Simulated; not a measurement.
# LuVO3: the spin model worked by hand

Given the computed couplings of LuVO3, work out by hand what they imply, and check the program's own numbers.

Program: an electronic-structure code. Level of theory: PBEsol with U = 3.2 eV on V d; plane-wave spin-polarised DFT, collinear, default PAW files, exchange couplings from one run's states. Results are calculated unless marked as measured.

In doubt: couplings from runs with rigid moments are approximate, which bears on exchange couplings and what follows from them.

### 1. Set-up

It takes space group Pnma (No. 62, orthorhombic). Conventional cell: a = 5.659 Å, b = 7.593 Å, c = 5.242 Å, α = 90.00°, β = 90.00°, γ = 90.00°. Lu has 8 O at 2.18 to 2.72 Å nearest. V has 6 O at 2.00 to 2.10 Å nearest. Nearest to O lie 2 V at 2.04 Å and 2 Lu at 2.18 to 2.26 Å. O has 2 V at 2.00 to 2.10 Å and 3 Lu at 2.20 to 2.72 Å nearest. Farther neighbours and most contacts between anions are not listed.

### 2. The couplings

input.yaml

```yaml
crystal:
  lattice:
    - [5.658672, 0.0, 0.0]
    - [0.0, 7.593422, 0.0]
    - [0.0, 0.0, 5.241979]
  atoms:
    - { symbol: Lu, position: [0.928692, 0.75, 0.022912] }
    - { symbol: Lu, position: [0.428692, 0.75, 0.477088] }
    - { symbol: Lu, position: [0.571308, 0.25, 0.522912] }
    - { symbol: Lu, position: [0.071308, 0.25, 0.977088] }
    - { symbol: V, position: [0.5, 0.5, 0.0], spin: 1.5 }
    - { symbol: V, position: [0.5, 0.0, 0.0], spin: 1.5 }
    - { symbol: V, position: [0.0, 0.5, 0.5], spin: 1.5 }
    - { symbol: V, position: [0.0, 0.0, 0.5], spin: 1.5 }
    - { symbol: O, position: [0.445477, 0.25, 0.12963] }
    - { symbol: O, position: [0.186112, 0.93477, 0.190344] }
    - { symbol: O, position: [0.186112, 0.56523, 0.190344] }
    - { symbol: O, position: [0.686112, 0.93477, 0.309656] }
    - { symbol: O, position: [0.686112, 0.56523, 0.309656] }
    - { symbol: O, position: [0.945477, 0.25, 0.37037] }
    - { symbol: O, position: [0.054523, 0.75, 0.62963] }
    - { symbol: O, position: [0.313888, 0.43477, 0.690344] }
    - { symbol: O, position: [0.313888, 0.06523, 0.690344] }
    - { symbol: O, position: [0.813888, 0.43477, 0.809656] }
    - { symbol: O, position: [0.813888, 0.06523, 0.809656] }
    - { symbol: O, position: [0.554523, 0.75, 0.87037] }
magnetization:
  spin_polarized: true
kpoints:
  mp_grid: { grid: [6, 4, 6] }
  band_path:
    path:
      - [0.0, 0.0, 0.0]
      - [0.5, 0.0, 0.0]
      - [0.5, 0.5, 0.0]
      - [0.0, 0.0, 0.0]
      - [0.0, 0.0, 0.5]
      - [0.5, 0.5, 0.5]
      - [0.0, 0.5, 0.0]
    npoints: 11
hamiltonian:
  xc: pbesol
  hubbard:
    sites: [{ species: V, l: d, u_eff: 3.2, starting_ns: occupation_matrices }]
    projectors: ortho-atomic
scf:
  occupations: { method: fermi_dirac, width: 0.1 }
  lower_state_search: "off"
output:
  write_bands: true
  eigenstates:
    nscf_kmesh: { grid: [6, 6, 6] }
    top_band: c168
    exchange_couplings: { magnetic: [{ species: V }] }
checkpoint:
  read: ground.run
```

Run with:

```sh
dft run input.yaml --threads 32 --pin off --max-ram 92160MiB --backend cuda --events-out ev --progress --plain --runs-dir out --max-vram 78GiB
```

Numbers of over 12 decimals in the logs are rounded to 6 here.

What it wrote:

```text
Warning: checkpoint.read: this deck types DFT+U occupations (hamiltonian.hubbard.sites[].starting_ns) that are not shown to be those of the saved run. The run lays them and its moments on the saved charge alone, without the saved matrices and orbitals. Where it can, it adopts starting moments for atoms that the deck gives none. It can end on another state than the saved one. A deck that types no starting_ns takes the saved state as far as its other differences allow
[...]
k-point 47 ↓: bands = ["-49.3510", "-49.3510", "-49.3510", "-49.3510", "-41.1985", "-41.1985", "-41.1985", "-41.1985", "-23.8001", "-23.8001", "-23.8001", "-23.8001", "-23.6800", "-23.6800", "-23.6800", "-23.6800", "-22.5194", "-22.5194", "-22.5194", "-22.5194", "-12.2470", "-12.2470", "-12.2470", "-12.2470", "-12.0821", "-12.0821", "-12.0821", "-12.0821", "-11.9500", "-11.9500", "-11.9500", "-11.9500", "-4.2618",  [...]
Occupation matrices written to <dir>
[key lines of the parts left out:]
SCF converged after 15 iterations
```

Elapsed: 86 s, on 1 × NVIDIA GB200 with 32 threads of Arm Neoverse V2, shared host; peak memory 7.8 GiB; 11 min of CPU time.

This run about the ferromagnetic state, at constrained moments, gave the couplings below. The convention is E = −Σ J_ij e_i·e_j over ordered pairs of unit vectors, so every pair counts twice and J > 0 favours parallel moments. The V atoms that carry the moments see the same couplings, so one of them stands for all; s is +1 for neighbours whose moment is parallel in this state and −1 for opposed ones.

```csv
distance (Å),neighbours z,s,J (meV)
3.80,2,+1,1.87
3.86,4,+1,2.14
5.24,2,+1,-0.0112
5.41,8,+1,0.0622
```

Shells beyond 5.41 Å are left out: from this cut on the running sum stays, over the next shells, within 2.5 % of the sum out to 8.6 Å, so closeness to the program's value is partly built in; the exercise shows the formula.

### 3. Mean-field temperature

In mean field each spin sees h = 2 J₀ m along its own direction, with J₀ = Σ z s J (the 2 comes from counting each pair twice). For classical unit spins m = coth x − 1/x with x = h/k_BT, which is x/3 for small x, so order sets in at k_BT = 2 J₀/3.

| distance (Å) | z × s × J | term (meV) | running J₀ (meV) | 2 J₀/3k_B (K) |
| --- | --- | --- | --- | --- |
| 3.80 | 2 × (+1) × (1.87) | 3.74 | 3.74 | 28.9 |
| 3.86 | 4 × (+1) × (2.14) | 8.56 | 12.3 | 95.2 |
| 5.24 | 2 × (+1) × (-0.0112) | -0.0224 | 12.3 | 95.0 |
| 5.41 | 8 × (+1) × (0.0622) | 0.498 | 12.8 | 98.8 |

With k_B = 0.08617 meV/K: T = 2 × 12.78 / (3 × 0.08617) = 98.8 K. The program, summing all shells, gives 98.7 K.

### 4. A check against total energies

The energy of a collinear order is −Σ z s J a spin, with the signs s of that order. Summed by program over every pair out to 8.6 Å, against the free energies of self-consistent runs at a smearing of 0.1 eV (meV a magnetic atom, above «ferro ++++»; q in fractions of the reciprocal vectors of the smallest cell):

| typed order | from the couplings | self-consistent | largest moment (μB) |
| --- | --- | --- | --- |
| antiferro q=(1/2,0,0) +−+−+−+− | 8.89 | 7.68 | 1.52 |
| antiferro q=(1/2,0,1/2) +−+−+−−+ | 12.3 | 8.80 | 1.53 |
| antiferro q=(0,0,1/2) +−+−+−−+ | 13.0 | 11.1 | 1.52 |
| antiferro +−−+ | 24.5 | 19.4 | 1.50 |

### 5. Outcome

- J₀ from the table: 12.8 meV
- mean-field temperature by hand: 98.8 K
- mean-field temperature of the program: 98.7 K

**Reading.** The table gives J₀ = 12.8 meV and a mean-field temperature of 98.8 K, 0.17 % from the program's value. Summed by distance, the neighbours at 3.86 Å support the order most, with 8.56 meV. The couplings miss the energies of the other orders by up to 39 %; leaving out the last 1 Å of pairs moves the sums by up to 0.312 meV. Fluctuations lower the estimate: 66.6 K by Tyablikov, against 98.7 K in mean field.

**Limits.** In sibling runs with other settings (the kind of rotation, the Hubbard U, the functional and Hund's J; 3 of 7 at rigid moments) the mean-field temperature, where this order stays the lowest by its couplings, runs from 38.9 to 400 K. This exercise is set only for crystals whose listed pairs give the program's mean-field value within 4 %, so that agreement is no test of the method. Temperatures are for classical spins of fixed length. The cell is a computed entry of a database, at its computed volume; whether it is the phase that this substance takes at low temperature was not checked, so the results belong to this structure alone. The program's own search for lower states was off in the run that this rests on.

[Logs and program files are shortened in this print: banners, set-up blocks, solver, clock and traceback lines can be left out without a mark of their own.]

[Logs are printed without paths, hosts, clocks, repeated set-up lines and the standing remarks that a program may print on its own settings, such as how far it seeks lower states.]

[Hosts, paths, dates, database ids (printed as entryN), source tags and the programs' standing remarks are cut or masked in the printed files.]

[Where a cell is said to come from a database of computed structures, the database is the Materials Project.]
